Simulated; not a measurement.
# Deformation potentials of WS2 (Tungstenite) by GW

Does the cheap functional get the change of gap under strain right for WS2 (Tungstenite)?

Main program and level: unnamed code; a semilocal functional, HSE06 and G0W0, plane waves, PAW.

Report form: the programs' logs are mostly left out.

**1. The starting structure**

It takes space group P6_3/mmc (No. 194, hexagonal). The conventional cell has a = 3.153 Å, b = 3.153 Å, c = 12.323 Å, α = 90.00°, β = 90.00°, γ = 120.00°. Nearest to W lie 6 S at 2.40 Å. Nearest to S lie 3 W at 2.40 Å. Farther neighbours and most contacts between anions are not listed.

Structure file:

```cif
data_structure
_symmetry_space_group_name_H-M 'P 1'
_symmetry_Int_Tables_number 1
_cell_length_a 3.1532
_cell_length_b 3.1532
_cell_length_c 12.3230
_cell_angle_alpha 90.000
_cell_angle_beta 90.000
_cell_angle_gamma 120.000
_cell_volume 106.11
loop_
_atom_site_label
_atom_site_type_symbol
_atom_site_fract_x
_atom_site_fract_y
_atom_site_fract_z
_atom_site_occupancy
W1 W 0.33333 0.66667 0.25000 1
W2 W 0.66667 0.33333 0.75000 1
S3 S 0.33333 0.66667 0.62250 1
S4 S 0.66667 0.33333 0.12250 1
S5 S 0.33333 0.66667 0.87750 1
S6 S 0.66667 0.33333 0.37750 1
```

The start is a cell from the Crystallography Open Database. Spin-orbit coupling is left out unless a step names it.

**2. Unstrained: relaxing the ions**

Gaps follow bond lengths, so the structure is brought to rest first.

This step: DFT, PBE, plane waves, PAW; PAW set soft_1.

The input, input.yaml:

```yaml
crystal:
  lattice:
    - [3.1532, 0.0, 0.0]
    - [-1.5766, 2.7307513032, 0.0]
    - [0.0, 0.0, 12.323]
  atoms:
    - { symbol: W, position: [0.3333333333, 0.6666666667, 0.25] }
    - { symbol: W, position: [0.6666666667, 0.3333333333, 0.75] }
    - { symbol: S, position: [0.3333333333, 0.6666666667, 0.6225] }
    - { symbol: S, position: [0.6666666667, 0.3333333333, 0.1225] }
    - { symbol: S, position: [0.3333333333, 0.6666666667, 0.8775] }
    - { symbol: S, position: [0.6666666667, 0.3333333333, 0.3775] }
kpoints:
  mp_grid: { grid: [9, 9, 2] }
hamiltonian:
  xc: pbe
  pseudopotentials: { kind: paw, paw: { folder: soft_1 } }
scf:
  occupations: { method: fermi_dirac, width: 0.02 }
relax:
  f_tol: 0.01
```

Command:

```sh
$ dft run input.yaml --threads 4 --pin off --max-ram 138240MiB --backend cuda --events-out ev --progress --plain --runs-dir out --devices 1 --max-vram 26GiB
```

The job ended after 6.4 s (1 × NVIDIA H100 80GB HBM3 (shared by 3 runs) with 4 threads of AMD EPYC 7R13 (Zen 3), shared host; peak memory 0.96 GiB).

The steps of the relaxation:

| step | energy less that of the first step (eV) | largest force component (eV/Å) |
| --- | --- | --- |
| 1 | 0.0000 | 0.1137 |
| 2 | -0.0009 | 0.0631 |
| 3 | -0.0012 | 0.0002 |
| 4 | -0.0012 | 0.0002 |

The run keeps the 24 symmetry operations that it works with, so distortions that break them were not tested.

The relaxed structure:

```xyz
6
Lattice="3.1532 0.0000 0.0000 -1.5766 2.7308 0.0000 0.0000 0.0000 12.3230" Properties=species:S:1:pos:R:3 pbc="T T T"
W     0.0000    1.8205    3.0808
W     1.5766    0.9103    9.2423
S     0.0000    1.8205    7.6656
S     1.5766    0.9103    1.5041
S     0.0000    1.8205   10.8189
S     1.5766    0.9103    4.6574
```

**3. Unstrained: PBE**

The input, input.yaml:

```yaml
crystal:
  lattice:
    - [3.1532, 0.0, 0.0]
    - [-1.5766, 2.7307513032, 0.0]
    - [0.0, 0.0, 12.323]
  atoms:
    - { symbol: W, position: [0.3333333333, 0.6666666667, 0.25] }
    - { symbol: W, position: [0.6666666667, 0.3333333333, 0.75] }
    - { symbol: S, position: [0.3333333333, 0.6666666667, 0.6220557774] }
    - { symbol: S, position: [0.6666666667, 0.3333333333, 0.1220557774] }
    - { symbol: S, position: [0.3333333333, 0.6666666667, 0.8779442226] }
    - { symbol: S, position: [0.6666666667, 0.3333333333, 0.3779442226] }
kpoints:
  mp_grid: { grid: [12, 12, 2] }
  band_path:
    path:
      - [0.0, 0.0, 0.0]
      - [0.5, 0.0, 0.0]
      - [0.33333333, 0.33333333, 0.0]
      - [0.0, 0.0, 0.5]
      - [0.5, 0.0, 0.5]
      - [0.33333333, 0.33333333, 0.5]
      - [0.1666666667, 0.1666666667, 0.0]
    npoints: 1
hamiltonian:
  xc: pbe
  pseudopotentials: { kind: paw, paw: { folder: soft_1 } }
scf:
  occupations: { method: fermi_dirac, width: 0.02 }
  n_extra_bands: 6
output:
  eigenvalues: true
  forces: true
  stress: true
```

Wall time 5.6 s (1 × NVIDIA H100 80GB HBM3 (shared by 3 runs) with 4 threads); peak memory 0.92 GiB.

This step gave:

| Property | Result |
| --- | --- |
| pressure | 3.803 GPa |
| gap | 0.9723 eV |
| valence top at | Γ |
| conduction bottom at | k = (0.167, 0.167, 0.000) |
| least direct gap | 1.852 eV |

The gap is indirect, with the least direct gap 0.88 eV higher.

**4. Unstrained: G0W0**

G0W0 replaces the xc potential by the self-energy, built once from these orbitals. Only a window of levels is corrected, while the sums run over the empty bands that the input names. This step takes PAW set soft_1 files.

This step: G0W0 on PBE, plane waves, PAW; PAW set soft_1.

input.yaml, the sections that differ from step 3:

```yaml
kpoints:
  mp_grid: { grid: [6, 6, 2] }
scf:
  occupations: { method: fixed }
gw:
  n_empty_bands: 399
  ecut_chi: 140
  qp_bands: [v2, c2]
  qp_kpoints: band_edges
  screening: { model: contour_deformation }
# crystal, hamiltonian: as in step 3
# output: removed
```

Elapsed: 23 s, on 1 × NVIDIA H100 80GB HBM3 (shared by 3 runs) with 4 threads; peak memory 1.6 GiB; 38 s of CPU time.

This step gave:

```
bands summed                                 : 425
RPA ε∞ on this mesh (eigenvalues)            : 5.987, 13.96, 13.96
plane waves in the screening matrix          : 341
q-points in the mesh                         : 72
G0W0 gap on the mesh                         : 1.359 eV
k of the valence top                         : 0, 0, 0
k of the conduction bottom                   : 0.1667, 0.1667, 0
starting gap on the mesh                     : 0.9735 eV
Z at the valence top                         : 0.7562
Z at the conduction bottom                   : 0.7675
least direct G0W0 gap on the computed points : 2.331 eV
```

The gap on the mesh goes from 0.97 eV to 1.36 eV, a correction of +0.39 eV. Between the two edge states, bare exchange in place of the xc potential would open the gap by 4.62 eV, and correlation takes back 4.23 eV.

**5. Unstrained: HSE06**

The screened hybrid is the usual rung above semilocal functionals: a quarter of exact exchange, cut off beyond a few ångström.

This step: DFT, HSE06, plane waves, PAW; PAW set soft_1.

input.yaml: that of step 4 with these lines changed.

```diff
@@ -14,4 +14,14 @@
   mp_grid: { grid: [6, 6, 2] }
+  band_path:
+    path:
+      - [0.0, 0.0, 0.0]
+      - [0.5, 0.0, 0.0]
+      - [0.33333333, 0.33333333, 0.0]
+      - [0.0, 0.0, 0.5]
+      - [0.5, 0.0, 0.5]
+      - [0.33333333, 0.33333333, 0.5]
+      - [0.1666666667, 0.1666666667, 0.0]
+    npoints: 1
 hamiltonian:
-  xc: pbe
+  xc: hse06
   pseudopotentials: { kind: paw, paw: { folder: soft_1 } }
@@ -19,7 +29,8 @@
   occupations: { method: fixed }
-gw:
-  n_empty_bands: 399
-  ecut_chi: 140
-  qp_bands: [v2, c2]
-  qp_kpoints: band_edges
-  screening: { model: contour_deformation }
+  n_extra_bands: 6
+output:
+  eigenvalues: true
+  write_density: true
+  write_potential: true
+  elf: true
+  volumetric_format: npy
```

Elapsed: 21 s, on 1 × NVIDIA H100 80GB HBM3 (shared by 3 runs) with 4 threads; peak memory 1.3 GiB.

Numbers from this step:

- gap: 1.496 eV
- valence top at: Γ
- conduction bottom at: k = (0.167, 0.167, 0.000)
- least direct gap: 2.350 eV
- exact-exchange fraction: 0.25

The gap stands +0.52 eV against PBE.

**6. Hydrostatic -0.5 %: relaxing the ions**

This step: DFT, PBE, plane waves, PAW; PAW set soft_1.

The cell differs from the one that the last finished run ended in (a 3.153 → 3.137 Å, b 3.153 → 3.137 Å, c 12.323 → 12.261 Å).

The input, input.yaml:

```yaml
crystal:
  lattice:
    - [3.137434, 0.0, 0.0]
    - [-1.568717, 2.7170975467, 0.0]
    - [0.0, 0.0, 12.261385]
  atoms:
    - { symbol: W, position: [0.3333333333, 0.6666666667, 0.25] }
    - { symbol: W, position: [0.6666666667, 0.3333333333, 0.75] }
    - { symbol: S, position: [0.3333333333, 0.6666666667, 0.6220557774] }
    - { symbol: S, position: [0.6666666667, 0.3333333333, 0.1220557774] }
    - { symbol: S, position: [0.3333333333, 0.6666666667, 0.8779442226] }
    - { symbol: S, position: [0.6666666667, 0.3333333333, 0.3779442226] }
kpoints:
  mp_grid: { grid: [9, 9, 2] }
hamiltonian:
  xc: pbe
  pseudopotentials: { kind: paw, paw: { folder: soft_1 } }
scf:
  occupations: { method: fermi_dirac, width: 0.02 }
relax:
  f_tol: 0.01
```

Run time: 6.8 s. Hardware: 1 × NVIDIA H100 80GB HBM3 (shared by 3 runs) with 4 threads; peak memory 0.96 GiB.

Step by step:

| step | energy less that of the first step (eV) | largest force component (eV/Å) |
| --- | --- | --- |
| 1 | 0.0000 | 0.2695 |
| 2 | -0.0049 | 0.1402 |
| 3 | -0.0068 | 0.0009 |
| 4 | -0.0068 | 0.0009 |

The run keeps the 24 symmetry operations that it works with, so distortions that break them were not tested.

The atoms that moved most (Å):

| atom | dx | dy | dz | length |
| --- | --- | --- | --- | --- |
| S5 | 0.000 | 0.000 | 0.013 | 0.013 |
| S3 | 0.000 | 0.000 | -0.013 | 0.013 |
| S6 | 0.000 | 0.000 | 0.013 | 0.013 |
| S4 | 0.000 | 0.000 | -0.013 | 0.013 |

The relaxed structure:

```xyz
6
Lattice="3.1374 0.0000 0.0000 -1.5687 2.7171 0.0000 0.0000 0.0000 12.2614" Properties=species:S:1:pos:R:3 pbc="T T T"
W     0.0000    1.8114    3.0653
W     1.5687    0.9057    9.1960
S     0.0000    1.8114    7.6146
S     1.5687    0.9057    1.4839
S     0.0000    1.8114   10.7775
S     1.5687    0.9057    4.6468
```

**7. Hydrostatic -0.5 %: PBE**

The input, input.yaml:

```yaml
crystal:
  lattice:
    - [3.137434, 0.0, 0.0]
    - [-1.568717, 2.7170975467, 0.0]
    - [0.0, 0.0, 12.261385]
  atoms:
    - { symbol: W, position: [0.3333333333, 0.6666666667, 0.25] }
    - { symbol: W, position: [0.6666666667, 0.3333333333, 0.75] }
    - { symbol: S, position: [0.3333333333, 0.6666666667, 0.6210189525] }
    - { symbol: S, position: [0.6666666667, 0.3333333333, 0.1210189525] }
    - { symbol: S, position: [0.3333333333, 0.6666666667, 0.8789810475] }
    - { symbol: S, position: [0.6666666667, 0.3333333333, 0.3789810475] }
kpoints:
  mp_grid: { grid: [12, 12, 2] }
  band_path:
    path:
      - [0.0, 0.0, 0.0]
      - [0.5, 0.0, 0.0]
      - [0.33333333, 0.33333333, 0.0]
      - [0.0, 0.0, 0.5]
      - [0.5, 0.0, 0.5]
      - [0.33333333, 0.33333333, 0.5]
      - [0.1666666667, 0.1666666667, 0.0]
    npoints: 1
hamiltonian:
  xc: pbe
  pseudopotentials: { kind: paw, paw: { folder: soft_1 } }
scf:
  occupations: { method: fermi_dirac, width: 0.02 }
  n_extra_bands: 6
output:
  eigenvalues: true
  forces: true
  stress: true
  write_density: true
  write_potential: true
  elf: true
  volumetric_format: npy
```

Wall time 4.8 s (1 × NVIDIA H100 80GB HBM3 (shared by 3 runs) with 4 threads); peak memory 0.96 GiB; 3.6 s of CPU time.

Numbers from this step:

```yaml
pressure: 5.108 GPa
gap: 0.9455 eV
valence_top_at: Γ
conduction_bottom_at: k = (0.167, 0.167, 0.000)
least_direct_gap: 1.915 eV
```

The gap is indirect, with the least direct gap 0.97 eV higher. The pressure of 5 GPa says that this functional would expand the cell; it is kept.

**8. Hydrostatic -0.5 %: G0W0**

This step: G0W0 on PBE, plane waves, PAW; PAW set soft_1.

input.yaml, the sections that differ from step 7:

```yaml
kpoints:
  mp_grid: { grid: [6, 6, 2] }
scf:
  occupations: { method: fixed }
gw:
  n_empty_bands: 399
  ecut_chi: 140
  qp_bands: [v2, c2]
  qp_kpoints: band_edges
  screening: { model: contour_deformation }
# crystal, hamiltonian: as in step 7
# output: removed
```

Run time: 18 s. Hardware: 1 × NVIDIA H100 80GB HBM3 (shared by 3 runs) with 4 threads; peak memory 1.6 GiB.

Numbers from this step:

- bands summed: 425
- RPA ε∞ on this mesh (eigenvalues): 6.234, 13.91, 13.91
- plane waves in the screening matrix: 341
- G0W0 gap on the mesh: 1.331 eV
- k of the valence top: 0, 0, 0
- k of the conduction bottom: 0.1667, 0.1667, 0
- starting gap on the mesh: 0.9467 eV
- least direct G0W0 gap on the computed points: 2.397 eV

The gap on the mesh goes from 0.95 eV to 1.33 eV, a correction of +0.38 eV. Between the two edge states, bare exchange in place of the xc potential would open the gap by 4.61 eV, and correlation takes back 4.23 eV.

**9. Hydrostatic -0.5 %: HSE06**

This step: DFT, HSE06, plane waves, PAW; PAW set soft_1.

input.yaml: that of step 8 with these lines changed.

```diff
@@ -14,4 +14,14 @@
   mp_grid: { grid: [6, 6, 2] }
+  band_path:
+    path:
+      - [0.0, 0.0, 0.0]
+      - [0.5, 0.0, 0.0]
+      - [0.33333333, 0.33333333, 0.0]
+      - [0.0, 0.0, 0.5]
+      - [0.5, 0.0, 0.5]
+      - [0.33333333, 0.33333333, 0.5]
+      - [0.1666666667, 0.1666666667, 0.0]
+    npoints: 1
 hamiltonian:
-  xc: pbe
+  xc: hse06
   pseudopotentials: { kind: paw, paw: { folder: soft_1 } }
@@ -19,7 +29,4 @@
   occupations: { method: fixed }
-gw:
-  n_empty_bands: 399
-  ecut_chi: 140
-  qp_bands: [v2, c2]
-  qp_kpoints: band_edges
-  screening: { model: contour_deformation }
+  n_extra_bands: 6
+output:
+  eigenvalues: true
```

The job ended after 17 s (1 × NVIDIA H100 80GB HBM3 (shared by 3 runs) with 4 threads; peak memory 1.3 GiB; 24 s of CPU time).

This step gave:

- gap: 1.466 eV
- valence top at: Γ
- conduction bottom at: k = (0.167, 0.167, 0.000)
- least direct gap: 2.424 eV

The gap stands +0.52 eV against PBE.

**10. Hydrostatic -1.0 %: relaxing the ions**

This step: DFT, PBE, plane waves, PAW; PAW set soft_1.

The cell differs from the one that the last finished run ended in (a 3.137 → 3.122 Å, b 3.137 → 3.122 Å, c 12.261 → 12.200 Å).

The input, input.yaml:

```yaml
crystal:
  lattice:
    - [3.121668, 0.0, 0.0]
    - [-1.560834, 2.7034437902, 0.0]
    - [0.0, 0.0, 12.19977]
  atoms:
    - { symbol: W, position: [0.3333333333, 0.6666666667, 0.25] }
    - { symbol: W, position: [0.6666666667, 0.3333333333, 0.75] }
    - { symbol: S, position: [0.3333333333, 0.6666666667, 0.6220557774] }
    - { symbol: S, position: [0.6666666667, 0.3333333333, 0.1220557774] }
    - { symbol: S, position: [0.3333333333, 0.6666666667, 0.8779442226] }
    - { symbol: S, position: [0.6666666667, 0.3333333333, 0.3779442226] }
kpoints:
  mp_grid: { grid: [9, 9, 2] }
hamiltonian:
  xc: pbe
  pseudopotentials: { kind: paw, paw: { folder: soft_1 } }
scf:
  occupations: { method: fermi_dirac, width: 0.02 }
relax:
  f_tol: 0.01
```

Run time: 6.3 s. Hardware: 1 × NVIDIA H100 80GB HBM3 (shared by 3 runs) with 4 threads; peak memory 0.97 GiB; 3.7 s of CPU time.

The steps of the relaxation:

| step | energy less that of the first step (eV) | largest force component (eV/Å) |
| --- | --- | --- |
| 1 | 0.0000 | 0.5519 |
| 2 | -0.0212 | 0.2617 |
| 3 | -0.0278 | 0.0030 |
| 4 | -0.0278 | 0.0029 |

Forces are held to the 24 operations that the run works with; a distortion that breaks them can't arise in this run.

The atoms that moved most (Å):

| atom | dx | dy | dz | length |
| --- | --- | --- | --- | --- |
| S6 | 0.000 | 0.000 | 0.025 | 0.025 |
| S5 | 0.000 | 0.000 | 0.025 | 0.025 |
| S3 | 0.000 | 0.000 | -0.025 | 0.025 |
| S4 | 0.000 | 0.000 | -0.025 | 0.025 |

Final coordinates:

```xyz
6
Lattice="3.1217 0.0000 0.0000 -1.5608 2.7034 0.0000 0.0000 0.0000 12.1998" Properties=species:S:1:pos:R:3 pbc="T T T"
W     0.0000    1.8023    3.0499
W     1.5608    0.9011    9.1498
S     0.0000    1.8023    7.5636
S     1.5608    0.9011    1.4637
S     0.0000    1.8023   10.7360
S     1.5608    0.9011    4.6362
```

**11. Hydrostatic -1.0 %: PBE**

The input, input.yaml:

```yaml
crystal:
  lattice:
    - [3.121668, 0.0, 0.0]
    - [-1.560834, 2.7034437902, 0.0]
    - [0.0, 0.0, 12.19977]
  atoms:
    - { symbol: W, position: [0.3333333333, 0.6666666667, 0.25] }
    - { symbol: W, position: [0.6666666667, 0.3333333333, 0.75] }
    - { symbol: S, position: [0.3333333333, 0.6666666667, 0.6199795642] }
    - { symbol: S, position: [0.6666666667, 0.3333333333, 0.1199795642] }
    - { symbol: S, position: [0.3333333333, 0.6666666667, 0.8800204358] }
    - { symbol: S, position: [0.6666666667, 0.3333333333, 0.3800204358] }
kpoints:
  mp_grid: { grid: [12, 12, 2] }
  band_path:
    path:
      - [0.0, 0.0, 0.0]
      - [0.5, 0.0, 0.0]
      - [0.33333333, 0.33333333, 0.0]
      - [0.0, 0.0, 0.5]
      - [0.5, 0.0, 0.5]
      - [0.33333333, 0.33333333, 0.5]
      - [0.1666666667, 0.1666666667, 0.0]
    npoints: 1
hamiltonian:
  xc: pbe
  pseudopotentials: { kind: paw, paw: { folder: soft_1 } }
scf:
  occupations: { method: fermi_dirac, width: 0.02 }
  n_extra_bands: 6
output:
  eigenvalues: true
  forces: true
  stress: true
```

The job ended after 9.2 s (1 × NVIDIA H100 80GB HBM3 (shared by 3 runs) with 4 threads; peak memory 0.93 GiB; 4.4 s of CPU time).

This step gave:

```
pressure             : 6.506 GPa
gap                  : 0.9169 eV
valence top at       : Γ
conduction bottom at : k = (0.167, 0.167, 0.000)
least direct gap     : 1.981 eV
```

The gap is indirect, with the least direct gap 1.06 eV higher. The pressure of 7 GPa says that this functional would expand the cell; it is kept.

**12. Hydrostatic -1.0 %: G0W0**

This step: G0W0 on PBE, plane waves, PAW; PAW set soft_1.

input.yaml, the sections that differ from step 11:

```yaml
kpoints:
  mp_grid: { grid: [6, 6, 2] }
scf:
  occupations: { method: fixed }
gw:
  n_empty_bands: 399
  ecut_chi: 140
  qp_bands: [v2, c2]
  qp_kpoints: band_edges
  screening: { model: contour_deformation }
# crystal, hamiltonian: as in step 11
# output: removed
```

Elapsed: 19 s, on 1 × NVIDIA H100 80GB HBM3 (shared by 3 runs) with 4 threads; peak memory 1.6 GiB; 31 s of CPU time.

This step gave:

| Property | Result |
| --- | --- |
| bands summed | 425 |
| RPA ε∞ on this mesh (eigenvalues) | 6.499, 13.88, 13.88 |
| plane waves in the screening matrix | 341 |
| G0W0 gap on the mesh | 1.300 eV |
| k of the valence top | 0, 0, 0 |
| k of the conduction bottom | 0.1667, 0.1667, 0 |
| starting gap on the mesh | 0.9181 eV |
| least direct G0W0 gap on the computed points | 2.463 eV |

The gap on the mesh goes from 0.92 eV to 1.30 eV, a correction of +0.38 eV. Between the two edge states, bare exchange in place of the xc potential would open the gap by 4.61 eV, and correlation takes back 4.22 eV.

**13. Hydrostatic -1.0 %: HSE06**

This step: DFT, HSE06, plane waves, PAW; PAW set soft_1.

input.yaml: that of step 12 with these lines changed.

```diff
@@ -14,4 +14,14 @@
   mp_grid: { grid: [6, 6, 2] }
+  band_path:
+    path:
+      - [0.0, 0.0, 0.0]
+      - [0.5, 0.0, 0.0]
+      - [0.33333333, 0.33333333, 0.0]
+      - [0.0, 0.0, 0.5]
+      - [0.5, 0.0, 0.5]
+      - [0.33333333, 0.33333333, 0.5]
+      - [0.1666666667, 0.1666666667, 0.0]
+    npoints: 1
 hamiltonian:
-  xc: pbe
+  xc: hse06
   pseudopotentials: { kind: paw, paw: { folder: soft_1 } }
@@ -19,7 +29,4 @@
   occupations: { method: fixed }
-gw:
-  n_empty_bands: 399
-  ecut_chi: 140
-  qp_bands: [v2, c2]
-  qp_kpoints: band_edges
-  screening: { model: contour_deformation }
+  n_extra_bands: 6
+output:
+  eigenvalues: true
```

The job ended after 13 s (1 × NVIDIA H100 80GB HBM3 (shared by 3 runs) with 4 threads; peak memory 1.3 GiB; 25 s of CPU time).

Numbers from this step:

```
gap                  : 1.435 eV
valence top at       : Γ
conduction bottom at : k = (0.167, 0.167, 0.000)
least direct gap     : 2.500 eV
```

The gap stands +0.52 eV against PBE.

(Part 1 of 3 ends here.)

[Paths, hosts, dates, memory and timing lines, banners, echoed tables and standing remarks are left out of the program output.]

[Logs are printed without paths, hosts, clocks, repeated set-up lines and the standing remarks that a program may print on its own settings, such as how far it seeks lower states.]

[Runs of the session that timed out or met a known fault of the program may be left out.]

[Cells called generated may have been cut or substituted from an entry of the Crystallography Open Database or the Materials Project.]

[Hosts, paths, dates, database ids (printed as entryN), source tags and the programs' standing remarks are cut or masked in the printed files.]
